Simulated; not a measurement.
# SrCoO3: parallel and opposed starts, part 2 of 2

Aim: find out whether SrCoO3 carries moments, and which collinear order costs least.

Plane-wave spin-polarised DFT; first run at PBEsol with U = 3.5 eV on Co d; each input names its own settings.

So far, largest site moment (μB): step 2 (run 1 (ferro +)) 2.22; step 3 (run 2 (antiferro q=(1/2,1/2,1/2) +−)) 2.22.

### 4. Run 3 (antiferro q=(0,0,1/2) +−) (continued)

Level of this step: PBEsol with U = 3.5 eV on Co d; plane-wave spin-polarised DFT, collinear, PAW, self-consistent single point; PAW set soft_1.

Site moment by atom:

| atom | site moment (μB) |
| --- | --- |
| Sr1 | 0.00 |
| Sr2 | 0.00 |
| Co3 | 2.31 |
| Co4 | -2.31 |
| O5 | 0.00 |
| O6 | 0.00 |
| O7 | 0.08 |
| O8 | -0.08 |
| O9 | 0.08 |
| O10 | -0.08 |

The run ends antiferromagnetic, with moments up to 2.31 μB, 14.5 meV an atom above the first run in free energy.

### 5. Order 4, typed as antiferro q=(0,1/2,1/2) +−

The shells start from the occupation matrices of the lowest run so far, in the hope that the orders share one orbital state.

The cell is doubled to 10 atoms to hold this order.

This run holds the same structure in another cell (b 3.829 → 7.658 Å, c 7.658 → 5.415 Å, α 90.0 → 45.0°).

File input.yaml:

```yaml
crystal:
  lattice:
    - [3.8289, 0.0, 0.0]
    - [0.0, 7.6578, 0.0]
    - [0.0, 3.8289, 3.8289]
  atoms:
    - { symbol: Sr, position: [0.0, 0.0, 0.0] }
    - { symbol: Sr, position: [0.0, 0.5, 0.0] }
    - { symbol: Co, position: [0.5, 0.0, 0.5], spin: 3.0 }
    - { symbol: Co, position: [0.5, 0.5, 0.5], spin: -3.0 }
    - { symbol: O, position: [0.5, 0.25, 0.0] }
    - { symbol: O, position: [0.5, 0.75, 0.0] }
    - { symbol: O, position: [0.0, 0.0, 0.5] }
    - { symbol: O, position: [0.0, 0.5, 0.5] }
    - { symbol: O, position: [0.5, 0.75, 0.5] }
    - { symbol: O, position: [0.5, 0.25, 0.5] }
magnetization:
  spin_polarized: true
kpoints:
  mp_grid: { grid: [8, 4, 8] }
hamiltonian:
  xc: pbesol
  hubbard:
    occupation_matrices:
      a1_more:
        matrix:
          - [0.8416, -0.0019, 0.0019, 0.0, -0.0037]
          - [-0.0019, 0.9979, 0.0, -0.0032, 0.0]
          - [0.0019, 0.0, 0.9979, -0.0032, 0.0]
          - [0.0, -0.0032, -0.0032, 0.8416, 0.0]
          - [-0.0037, 0.0, 0.0, 0.0, 0.9979]
      a1_less:
        matrix:
          - [0.3375, -0.0218, 0.0218, 0.0, -0.0436]
          - [-0.0218, 0.5827, -0.1983, -0.0377, -0.1983]
          - [0.0218, -0.1983, 0.5825, -0.0378, 0.1981]
          - [0.0, -0.0377, -0.0378, 0.3375, 0.0]
          - [-0.0436, -0.1983, 0.1981, 0.0, 0.5825]
    sites:
      - { site: 2, l: d, u_eff: 3.5, starting_ns: [{ spin: up, occupation_matrix: a1_more }, { spin: down, occupation_matrix: a1_less }] }
      - { site: 3, l: d, u_eff: 3.5, starting_ns: [{ spin: up, occupation_matrix: a1_less }, { spin: down, occupation_matrix: a1_more }] }
    projectors: ortho-atomic
  pseudopotentials: { kind: paw, paw: { folder: soft_1 }, xc_functional: pbe }
scf:
  occupations: { method: fermi_dirac, width: 0.05 }
  lower_state_search: "off"
checkpoint:
  write: ground.run
  compress: false
  write_wavefunctions: false
  write_every: 100000
```

Launch:

```sh
$ dft run input.yaml --threads 4 --pin off --max-ram 8192MiB --backend cpu --events-out ev --progress --plain --runs-dir out
```

Numbers of over 12 decimals in the logs are rounded to 6 here.

The log of the run:

```text
[...]
Crystal: 10 atoms, lattice volume = 112.267 Å³
Basis set: ecut = 420 eV, 2137 PW (Γ)
Bands: 58, of which v1, the nominal top of the filled ones, is band 45 counted from 1 (44 counted from 0)
Symmetry: 2 space group operations
k-points: 132 of 256
[...]
Starting moments: Σ|m| = 6 μB on 2 of 10 sites
[...]
Free energy (F): -20532.912553 eV
[...]
Internal energy: -20532.872672 eV  (E = F + TS)
E sigma→0 (E₀):  -20532.892612 eV
Entropy (-TS):   -0.039881 eV (-3.988 meV/atom)
Fermi energy:    10.102615 eV
[...]
--- Specified on-site occupations, and those of the state reported ---
  electrons in the specified blocks: 14.1992 specified, 14.1194 found
[...]
Occupation matrices written to <dir>
[key lines of the parts left out:]
SCF converged after 42 iterations
Magnetization: 0.0000 μB (45.0000 up, 45.0000 down)
```

Run time: 59 s. Hardware: 4 threads of Arm Neoverse V1, shared host; peak memory 1.4 GiB; 3.8 min of CPU time.

The program warns that the typed orbital occupations were not kept in this run.

The run ends antiferromagnetic, with moments up to 2.30 μB, 24.1 meV an atom above the first run in free energy.

### 6. Energies of the orders

Lowest of the starts tried; no proof of the ground state. Ranking, by row:

| typed order | final state | order kept | energy over the lowest (meV an atom) | energy (meV a magnetic atom) | largest moment (μB) | net moment (μB a cell) | atoms |
| --- | --- | --- | --- | --- | --- | --- | --- |
| ferro + | ferromagnetic | yes | 0 | 0 | 2.218 | 2.808 | 5 |
| antiferro q=(0,0,1/2) +- | antiferromagnetic | yes | 14.49 | 72.44 | 2.313 | 0 | 10 |
| antiferro q=(0,1/2,1/2) +- | antiferromagnetic | yes | 24.14 | 120.7 | 2.301 | 0 | 10 |
| antiferro q=(1/2,1/2,1/2) +- | antiferromagnetic | yes | 43.88 | 219.4 | 2.216 | 0 | 10 |

### 7. Do the couplings give these energies?

Couplings from a run on the lowest state (constrained moments), for some of the shells:

| pair | distance (Å) | mean J (meV) | range within the shell (meV) |
| --- | --- | --- | --- |
| Co–Co | 3.83 | 31.3 | 0 |
| Co–Co | 5.41 | -1.43 | 0.93 |
| Co–Co | 6.63 | 0.00976 | 0.32 |
| Co–Co | 7.66 | 0.858 | 0 |
| Co–Co | 8.56 | -0.391 | 0.040 |
| Co–Co | 9.38 | 0.172 | 0.18 |

With E = −Σ J e·e over ordered pairs, summed pair by pair out to 10.83 Å, the orders cost (meV a magnetic atom):

| typed order | self-consistent | from the couplings |
| --- | --- | --- |
| ferro + | 0.0 | 0.0 |
| antiferro q=(0,0,1/2) +- | 72.4 | 101.8 |
| antiferro q=(0,1/2,1/2) +- | 120.7 | 220.7 |
| antiferro q=(1/2,1/2,1/2) +- | 219.4 | 357.3 |

### 8. Summary of results

| Quantity | Value |
| --- | --- |
| lowest state found | ferromagnetic (typed ferro +) |
| largest site moment in that state | 2.22 μB |
| net moment a cell in that state | 2.81 μB |
| next state | antiferromagnetic, 72.4 meV a magnetic atom higher |

In words: Of the runs that finished, the ferromagnetic state from the start «ferro +» lies lowest, with moments up to 2.22 μB, 72 meV a magnetic atom below the next, an antiferromagnetic state. The moments on Co change by no more than 5 % between the orders, so they keep their size. Some runs did not keep the orbital occupations they were started from; how far that moves their energies was not tested. The couplings rank the orders as the self-consistent runs do; the largest miss is 138 meV, on an order at 219 meV.

What this leaves open: Only free energies at a smearing of 0.05 eV are compared; with states at the Fermi level the differences shift at zero width. Only the starts of this study were tried, which is no proof of the ground state: further patterns and wavevectors are not in the ranking. The cell is a database entry; whether it is the phase that this substance takes at low temperature was not checked, so the results belong to this structure alone. This state has no gap, for one spin at least. Whether the real crystal is a metal was not checked: correlation or a distortion that this level or cell lacks can open a gap in such compounds, and a U can create order in a metal.

[Logs and program files are shortened in this print: banners, set-up blocks, solver, clock and traceback lines can be left out without a mark of their own.]

[Logs are printed without paths, hosts, clocks, repeated set-up lines and the standing remarks that a program may print on its own settings, such as how far it seeks lower states.]

[Hosts, paths, dates, database ids (printed as entryN), source tags and the programs' standing remarks are cut or masked in the printed files.]

[Where a cell is said to come from a database of computed structures, the database is the Materials Project.]
